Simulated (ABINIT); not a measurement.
**BN (P6_3/mmc): G0W0 in ABINIT against the wavefunction cutoff in GW**

Aim: move the wavefunction cutoff in GW of a G0W0 run on BN (P6_3/mmc) over a wide range.

Calculated with ABINIT 10.8.3; PBE and many-body steps on it, plane waves.

The database entry behind the starting cell differs from later determinations by our own check (about 0.3 % short, minor phase), so it need not match the best structure at ambient conditions.

## Step 1: Starting point

Symmetry: P6_3/mmc, No. 194, hexagonal system. The conventional cell has a = 2.498 Å, b = 2.498 Å, c = 6.636 Å, α = 90.00°, β = 90.00°, γ = 120.00°. Nearest to B lie 3 N at 1.44 Å. Nearest to N lie 3 B at 1.44 Å. Farther neighbours and most contacts between anions are not listed.

The cell and positions come from the Crystallography Open Database and are kept as given unless a step says otherwise.

## Step 2: Screening, 3×3×2 mesh, 22 bands, screening to 106.1 eV

This step: ABINIT 10.8.3; RPA screening on PBE, plane waves, norm-conserving pseudopotentials.

The RPA dielectric matrix is built and inverted for each q.

File run.abi:

```
acell 3*1.0 Angstrom
rprim 
  2.498240000029 -0.000000000007 0.000000000000
  -1.249120000009 2.163539304779 0.000000000000
  0.000000000000 0.000000000000 6.635700000000
ntypat 2
znucl 5 7
natom 4
typat 1 1 2 2
xred 
  0.333333333333 0.666666666667 0.250000000000
  0.666666666667 0.333333333333 0.750000000000
  0.333333333333 0.666666666667 0.750000000000
  0.666666666667 0.333333333333 0.250000000000
pp_dirpath "pseudos"
pseudos "B.upf, N.upf"
ecut 36
ngkpt 3 3 2
nshiftk 1
shiftk 0 0 0
kptopt 1
chksymbreak 0
istwfk *1
occopt 1
irdwfk 1
optdriver 3
nband 22
ecuteps 3.9
inclvkb 2
awtr 1
symchi 1
ecutwfn 10.8
indata_prefix "in"
outdata_prefix "out"
tmpdata_prefix "tmp"
```

Run with:

```bash
$ OMP_NUM_THREADS=1 mpirun -n 4 abinit run.abi > log
```

The log of the run:

```text
.Version 10.8.3 of ABINIT. v10.8.2 released Aug 2026.

 Symmetries : space group P6_3/m m c (#194); Bravais hP (primitive hexag.)
[... echo of the input left out ...]
== DATASET  1 ==================================================================
-   mpi_nproc: 4, omp_nthreads: 1 (-1 if OMP is not activated)

--- !DatasetInfo
iteration_state: {dtset: 1, }
dimensions: {natom: 4, nkpt: 6, mband: 22, nsppol: 1, nspinor: 1, nspden: 1, mpw: 420, }
cutoff_energies: {ecut:  10.8, pawecutdg:  -1.0, }
electrons: {nelect:   1.60000000E+01, charge:   0.00000000E+00, occopt:   1.00000000E+00, tsmear:   1.00000000E-02, }

 SCREENING: Calculation of the susceptibility and dielectric matrices

 Based on a program developped by R.W. Godby, V. Olevano, G. Onida, and L. Reining.
 Incorporated in ABINIT by V. Olevano, G.-M. Rignanese, and M. Torrent.
.Using double precision arithmetic ; gwpc =  8

[... cell and pseudopotentials left out ...]
--------------------------------------------------------------------------------

 ==== K-mesh for the wavefunctions ====
 Number of points in the irreducible wedge :     6
[... list of points left out ...]
 Together with 24 symmetry operations and time-reversal symmetry
 yields    18 points in the full Brillouin Zone.

 ==== Q-mesh for the screening function ====
 Number of points in the irreducible wedge :     6
[... list of points left out ...]
 Together with 24 symmetry operations and time-reversal symmetry
 yields    18 points in the full Brillouin Zone.

 setmesh: FFT mesh size selected  =     9x    9x   30
          total number of points  =         2430

 vcoul_init : cutoff-mode = AUXILIARY_FUNCTION
 q-points for optical limit:   1
     1)      0.000010    0.000020    0.000030

- screening: taking advantage of time-reversal symmetry
- Maximum band index for partially occupied states nbvw = 8
- Remaining bands to be divided among processors   nbcw = 14
- Number of bands treated by each node ~3

 Number of electrons calculated from density =   15.9225; Expected =   16.0000
 average of density, n =  0.065785
 r_s =    1.5367
 omega_plasma =   24.7412 [eV]

 calculating chi0 at frequencies [eV] :
  1    0.000000E+00    0.000000E+00
  2    0.000000E+00    2.474116E+01

--------------------------------------------------------------------------------
  q-point number  1        q = ( 0.000000, 0.000000, 0.000000) [r.l.u.]
--------------------------------------------------------------------------------
[... chi0 elements left out ...]
 For q-point:  0.000010 0.000020 0.000030
  dielectric constant =   4.8198
  dielectric constant without local fields =   5.0945

  Average fulfillment of the sum rule on Im[epsilon] for q-point    1 :     37.20  [%]
[... wings left out ...]
  q-point number  2        q = ( 0.333333, 0.000000, 0.000000) [r.l.u.]
--------------------------------------------------------------------------------
[... chi0 elements left out ...]
  Average fulfillment of the sum rule on Im[epsilon] for q-point    2 :     44.13  [%]

 [... 4 further q-points ...]
```

Wall time 1.7 s (4 MPI ranks of Arm Neoverse V2, shared host); peak memory 0.06 GiB.

Numbers from this step:

```
ε∞ with local fields, on this mesh, along the program's q direction : 4.820
the same without local fields                                       : 5.095
plasma frequency                                                    : 24.74 eV
plane waves in the screening matrix                                 : 83
```

Local fields lower ε∞ by 5 %. On a Γ-centred mesh this coarse the value itself is usually too large, while a short band sum pulls it down.

## Step 3: 10.8 Ha

This step: G0W0 on PBE, plane waves, norm-conserving pseudopotentials.

run.abi: that of step 2 with these lines changed.

```diff
@@ -25,8 +25,17 @@
 irdwfk 1
-optdriver 3
+optdriver 4
 nband 22
+gwcalctyp 0
+ecutsigx 10.8
+symsigma 1
+nkptgw 2
+kptgw 
+  0.3333333333 0.3333333333 0.5000000000
+  0.0000000000 0.0000000000 0.0000000000
+bdgw 
+  7 10
+  7 10
 ecuteps 3.9
-inclvkb 2
-awtr 1
-symchi 1
+irdscr 1
+ppmodel 1
 ecutwfn 10.8
```

The log of the run:

```text
.Version 10.8.3 of ABINIT. v10.8.2 released Aug 2026.

 Symmetries : space group P6_3/m m c (#194); Bravais hP (primitive hexag.)
[... echo of the input left out ...]
== DATASET  1 ==================================================================
-   mpi_nproc: 4, omp_nthreads: 1 (-1 if OMP is not activated)

--- !DatasetInfo
iteration_state: {dtset: 1, }
dimensions: {natom: 4, nkpt: 6, mband: 22, nsppol: 1, nspinor: 1, nspden: 1, mpw: 420, }
cutoff_energies: {ecut:  10.8, pawecutdg:  -1.0, }
electrons: {nelect:   1.60000000E+01, charge:   0.00000000E+00, occopt:   1.00000000E+00, tsmear:   1.00000000E-02, }

 SIGMA: Calculation of the GW corrections

 Based on a program developped by R.W. Godby, V. Olevano, G. Onida, and L. Reining.
 Incorporated in ABINIT by V. Olevano, G.-M. Rignanese, and M. Torrent.
.Using double precision arithmetic ; gwpc =  8

[... cell and pseudopotentials left out ...]
--------------------------------------------------------------------------------

 ==== K-mesh for the wavefunctions ====
 Number of points in the irreducible wedge :     6
[... list of points left out ...]
 Together with 24 symmetry operations and time-reversal symmetry
 yields    18 points in the full Brillouin Zone.

 ==== Q-mesh for screening function ====
 Number of points in the irreducible wedge :     6
[... list of points left out ...]
 Together with 24 symmetry operations and time-reversal symmetry
 yields    18 points in the full Brillouin Zone.

 vcoul_init : cutoff-mode = AUXILIARY_FUNCTION
 q-points for optical limit:   1
     1)      0.000010    0.000020    0.000030
 setmesh: FFT mesh size selected  =    15x   15x   40
          total number of points  =         9000

 Number of electrons calculated from density =   15.9225; Expected =   16.0000
 average of density, n =  0.065785
 r_s =    1.5367
 omega_plasma =   24.7412 [eV]

 === KS Band Gaps ===
  >>>> For spin  1
   Minimum direct gap =   4.6865 [eV], located at k-point      :   0.3333  0.3333  0.5000
   Fundamental gap    =   4.6865 [eV], Top of valence bands at :   0.3333  0.3333  0.5000
                                       Bottom of conduction at :   0.3333  0.3333  0.5000
 SIGMA fundamental parameters:
 PLASMON POLE MODEL  1
 number of plane-waves for SigmaX                  415
 number of plane-waves for SigmaC and W             83
 number of plane-waves for wavefunctions           415
 number of bands                                    22
 number of independent spin polarizations            1
 number of spinorial components                      1
 number of k-points in IBZ                           6
 number of q-points in IBZ                           6
 number of symmetry operations                      24
 number of k-points in BZ                           18
 number of q-points in BZ                           18
 number of frequencies for dSigma/dE                 9
 frequency step for dSigma/dE [eV]                0.25
 number of omega for Sigma on real axis              0
 max omega for Sigma on real axis  [eV]           0.00
 zcut for avoiding poles [eV]                     0.10

 EPSILON^-1 parameters (SCR file):
 dimension of the eps^-1 matrix on file             83
 dimension of the eps^-1 matrix used                83
 number of plane-waves for wavefunctions           415
 number of bands                                    22
 number of q-points in IBZ                           6
 number of frequencies                               2
 number of real frequencies                          1
 number of imag frequencies                          1

 matrix elements of self-energy operator (all in [eV])

 Perturbative Calculation

--- !SelfEnergy_ee
iteration_state: {dtset: 1, }
kpoint     : [   0.333,    0.333,    0.500, ]
spin       : 1
KS_gap     :    4.686
QP_gap     :    6.280
Delta_QP_KS:    1.594
data: !SigmaeeData |
     Band     E0 <VxcDFT>   SigX SigC(E0)      Z dSigC/dE  Sig(E)    E-E0       E
        7   2.846 -16.417 -18.988   3.178   0.824  -0.214 -15.917   0.500   3.346
        8   2.846 -16.417 -18.988   3.178   0.824  -0.214 -15.917   0.500   3.346
        9   7.533 -10.921  -5.328  -3.120   0.846  -0.181  -8.828   2.093   9.626
       10   7.533 -10.921  -5.328  -3.120   0.846  -0.181  -8.828   2.093   9.626

--- !SelfEnergy_ee
iteration_state: {dtset: 1, }
kpoint     : [   0.000,    0.000,    0.000, ]
spin       : 1
KS_gap     :    6.597
QP_gap     :    7.455
Delta_QP_KS:    0.859
data: !SigmaeeData |
     Band     E0 <VxcDFT>   SigX SigC(E0)      Z dSigC/dE  Sig(E)    E-E0       E
        7   1.549 -18.188 -21.831   3.960   0.829  -0.206 -17.925   0.263   1.812
        8   1.549 -18.188 -21.831   3.960   0.829  -0.206 -17.925   0.263   1.812
        9   8.146  -8.607  -4.422  -2.894   0.869  -0.151  -7.486   1.121   9.267
       10  13.178 -13.394  -6.701  -3.428   0.824  -0.214 -10.705   2.689  15.867

== END DATASET(S) ==============================================================
================================================================================

 -outvars: echo values of variables after computation  --------
           etotal      0.0000000000E+00
            nband          22
             nkpt           6
          spgroup         194
 [... the other variables as echoed above ...]

 Calculation completed.
```

It took 1.7 s on 4 MPI ranks; peak memory 0.07 GiB; 6.6 s of CPU time.

This step gave:

```yaml
g0w0_gap_on_the_points_computed: 5.921 eV
starting_gap_on_the_mesh: 4.686 eV
k_of_the_valence_top: 0.3333, 0.3333, 0.5
k_of_the_conduction_bottom: 0, 0, 0
z_at_the_valence_top: 0.824
z_at_the_conduction_bottom: 0.869
least_direct_g0w0_gap_on_the_computed_points: 6.280 eV
```

## Step 4: Screening, 3×3×2 mesh, 22 bands, screening to 106.1 eV

This step: RPA screening on PBE, plane waves, norm-conserving pseudopotentials.

run.abi: that of step 3 with these lines changed.

```diff
@@ -25,18 +25,9 @@
 irdwfk 1
-optdriver 4
+optdriver 3
 nband 22
-gwcalctyp 0
-ecutsigx 10.8
-symsigma 1
-nkptgw 2
-kptgw 
-  0.3333333333 0.3333333333 0.5000000000
-  0.0000000000 0.0000000000 0.0000000000
-bdgw 
-  7 10
-  7 10
 ecuteps 3.9
-irdscr 1
-ppmodel 1
-ecutwfn 10.8
+inclvkb 2
+awtr 1
+symchi 1
+ecutwfn 18
 indata_prefix "in"
```

The log of the run:

```text
.Version 10.8.3 of ABINIT. v10.8.2 released Aug 2026.

 Symmetries : space group P6_3/m m c (#194); Bravais hP (primitive hexag.)
[... echo of the input left out ...]
== DATASET  1 ==================================================================
-   mpi_nproc: 4, omp_nthreads: 1 (-1 if OMP is not activated)

--- !DatasetInfo
iteration_state: {dtset: 1, }
dimensions: {natom: 4, nkpt: 6, mband: 22, nsppol: 1, nspinor: 1, nspden: 1, mpw: 924, }
cutoff_energies: {ecut:  18.0, pawecutdg:  -1.0, }
electrons: {nelect:   1.60000000E+01, charge:   0.00000000E+00, occopt:   1.00000000E+00, tsmear:   1.00000000E-02, }

 SCREENING: Calculation of the susceptibility and dielectric matrices

 Based on a program developped by R.W. Godby, V. Olevano, G. Onida, and L. Reining.
 Incorporated in ABINIT by V. Olevano, G.-M. Rignanese, and M. Torrent.
.Using double precision arithmetic ; gwpc =  8

[... cell and pseudopotentials left out ...]
--------------------------------------------------------------------------------

 ==== K-mesh for the wavefunctions ====
 Number of points in the irreducible wedge :     6
[... list of points left out ...]
 Together with 24 symmetry operations and time-reversal symmetry
 yields    18 points in the full Brillouin Zone.

 ==== Q-mesh for the screening function ====
 Number of points in the irreducible wedge :     6
[... list of points left out ...]
 Together with 24 symmetry operations and time-reversal symmetry
 yields    18 points in the full Brillouin Zone.

 setmesh: FFT mesh size selected  =    12x   12x   36
          total number of points  =         5184

 vcoul_init : cutoff-mode = AUXILIARY_FUNCTION
 q-points for optical limit:   1
     1)      0.000010    0.000020    0.000030

- screening: taking advantage of time-reversal symmetry
- Maximum band index for partially occupied states nbvw = 8
- Remaining bands to be divided among processors   nbcw = 14
- Number of bands treated by each node ~3

 Number of electrons calculated from density =   15.9896; Expected =   16.0000
 average of density, n =  0.066062
 r_s =    1.5346
 omega_plasma =   24.7932 [eV]

 calculating chi0 at frequencies [eV] :
  1    0.000000E+00    0.000000E+00
  2    0.000000E+00    2.479321E+01

--------------------------------------------------------------------------------
  q-point number  1        q = ( 0.000000, 0.000000, 0.000000) [r.l.u.]
--------------------------------------------------------------------------------
[... chi0 elements left out ...]
 For q-point:  0.000010 0.000020 0.000030
  dielectric constant =   4.7693
  dielectric constant without local fields =   5.0428

  Average fulfillment of the sum rule on Im[epsilon] for q-point    1 :     37.40  [%]
[... wings left out ...]
  q-point number  2        q = ( 0.333333, 0.000000, 0.000000) [r.l.u.]
--------------------------------------------------------------------------------
[... chi0 elements left out ...]
  Average fulfillment of the sum rule on Im[epsilon] for q-point    2 :     44.54  [%]

 [... 4 further q-points ...]
```

Elapsed: 1.8 s, on 4 MPI ranks; peak memory 0.07 GiB; 7 s of CPU time.

Numbers from this step:

```yaml
eps_infinity_with_local_fields_on_this_mesh_along_the_program_s_q_direction: 4.769
the_same_without_local_fields: 5.043
plasma_frequency: 24.79 eV
plane_waves_in_the_screening_matrix: 83
```

## Step 5: 18 Ha

The self-energy is evaluated for the states that the input lists, and the levels follow from it, in one-shot runs by the linearised quasiparticle equation.

This step: G0W0 on PBE, plane waves, norm-conserving pseudopotentials.

run.abi: that of step 4 with these lines changed.

```diff
@@ -25,8 +25,17 @@
 irdwfk 1
-optdriver 3
+optdriver 4
 nband 22
+gwcalctyp 0
+ecutsigx 18
+symsigma 1
+nkptgw 2
+kptgw 
+  0.3333333333 0.3333333333 0.5000000000
+  0.0000000000 0.0000000000 0.0000000000
+bdgw 
+  7 10
+  7 10
 ecuteps 3.9
-inclvkb 2
-awtr 1
-symchi 1
+irdscr 1
+ppmodel 1
 ecutwfn 18
```

The log of the run:

```text
.Version 10.8.3 of ABINIT. v10.8.2 released Aug 2026.

 Symmetries : space group P6_3/m m c (#194); Bravais hP (primitive hexag.)
[... echo of the input left out ...]
== DATASET  1 ==================================================================
-   mpi_nproc: 4, omp_nthreads: 1 (-1 if OMP is not activated)

--- !DatasetInfo
iteration_state: {dtset: 1, }
dimensions: {natom: 4, nkpt: 6, mband: 22, nsppol: 1, nspinor: 1, nspden: 1, mpw: 924, }
cutoff_energies: {ecut:  18.0, pawecutdg:  -1.0, }
electrons: {nelect:   1.60000000E+01, charge:   0.00000000E+00, occopt:   1.00000000E+00, tsmear:   1.00000000E-02, }

 SIGMA: Calculation of the GW corrections

 Based on a program developped by R.W. Godby, V. Olevano, G. Onida, and L. Reining.
 Incorporated in ABINIT by V. Olevano, G.-M. Rignanese, and M. Torrent.
.Using double precision arithmetic ; gwpc =  8

[... cell and pseudopotentials left out ...]
--------------------------------------------------------------------------------

 ==== K-mesh for the wavefunctions ====
 Number of points in the irreducible wedge :     6
[... list of points left out ...]
 Together with 24 symmetry operations and time-reversal symmetry
 yields    18 points in the full Brillouin Zone.

 ==== Q-mesh for screening function ====
 Number of points in the irreducible wedge :     6
[... list of points left out ...]
 Together with 24 symmetry operations and time-reversal symmetry
 yields    18 points in the full Brillouin Zone.

 vcoul_init : cutoff-mode = AUXILIARY_FUNCTION
 q-points for optical limit:   1
     1)      0.000010    0.000020    0.000030
 setmesh: FFT mesh size selected  =    15x   15x   48
          total number of points  =        10800

 Number of electrons calculated from density =   15.9896; Expected =   16.0000
[...]
number of omega for Sigma on real axis              0
 max omega for Sigma on real axis  [eV]           0.00
 zcut for avoiding poles [eV]                     0.10

 EPSILON^-1 parameters (SCR file):
 dimension of the eps^-1 matrix on file             83
 dimension of the eps^-1 matrix used                83
 number of plane-waves for wavefunctions           881
 number of bands                                    22
 number of q-points in IBZ                           6
 number of frequencies                               2
 number of real frequencies                          1
 number of imag frequencies                          1

 matrix elements of self-energy operator (all in [eV])

 Perturbative Calculation

--- !SelfEnergy_ee
iteration_state: {dtset: 1, }
kpoint     : [   0.333,    0.333,    0.500, ]
spin       : 1
KS_gap     :    4.686
QP_gap     :    6.338
Delta_QP_KS:    1.651
data: !SigmaeeData |
     Band     E0 <VxcDFT>   SigX SigC(E0)      Z dSigC/dE  Sig(E)    E-E0       E
        7   2.846 -16.645 -19.384   3.232   0.820  -0.220 -16.241   0.404   3.250
        8   2.846 -16.645 -19.384   3.232   0.820  -0.220 -16.241   0.404   3.250
        9   7.533 -10.898  -5.333  -3.136   0.846  -0.182  -8.843   2.055   9.588
[...]
--- !SelfEnergy_ee
iteration_state: {dtset: 1, }
kpoint     : [   0.000,    0.000,    0.000, ]
spin       : 1
KS_gap     :    6.597
QP_gap     :    7.476
Delta_QP_KS:    0.879
data: !SigmaeeData |
     Band     E0 <VxcDFT>   SigX SigC(E0)      Z dSigC/dE  Sig(E)    E-E0       E
[...]
9   8.146  -8.616  -4.481  -2.894   0.868  -0.152  -7.538   1.078   9.223
       10  13.178 -13.685  -7.063  -3.485   0.817  -0.224 -11.122   2.563  15.741

== END DATASET(S) ==============================================================
================================================================================

 -outvars: echo values of variables after computation  --------
           etotal      0.0000000000E+00
            nband          22
             nkpt           6
          spgroup         194
 [... the other variables as echoed above ...]

 Calculation completed.
```

It took 1.8 s on 4 MPI ranks; peak memory 0.07 GiB.

This step gave:

```
G0W0 gap on the points computed              : 5.973 eV
starting gap on the mesh                     : 4.686 eV
k of the valence top                         : 0.3333, 0.3333, 0.5
k of the conduction bottom                   : 0, 0, 0
Z at the valence top                         : 0.82
Z at the conduction bottom                   : 0.868
least direct G0W0 gap on the computed points : 6.338 eV
```

The gap on the mesh goes from 4.69 eV to 5.97 eV, a correction of +1.29 eV.

(Continued in part 2 of 2.)

[Paths, hosts, dates, memory and timing lines, banners, echoed tables and standing remarks are left out of the program output.]

[Logs are printed without paths, hosts, clocks, repeated set-up lines and the standing remarks that a program may print on its own settings, such as how far it seeks lower states.]

[Runs of the session that timed out or met a known fault of the program may be left out.]

[Hosts, paths, dates, database ids (printed as entryN), source tags and the programs' standing remarks are cut or masked in the printed files.]

[G0W0 gaps are taken among the corrected bands and points alone; a level outside them can change the order at an edge.]

[Where the unnamed code stands beside ABINIT at settings called matched, ABINIT's density can come from a denser mesh and the files from another edition; pairs whose starting gaps differed by over 0.03 eV were left out, so agreement reads better than it is.]
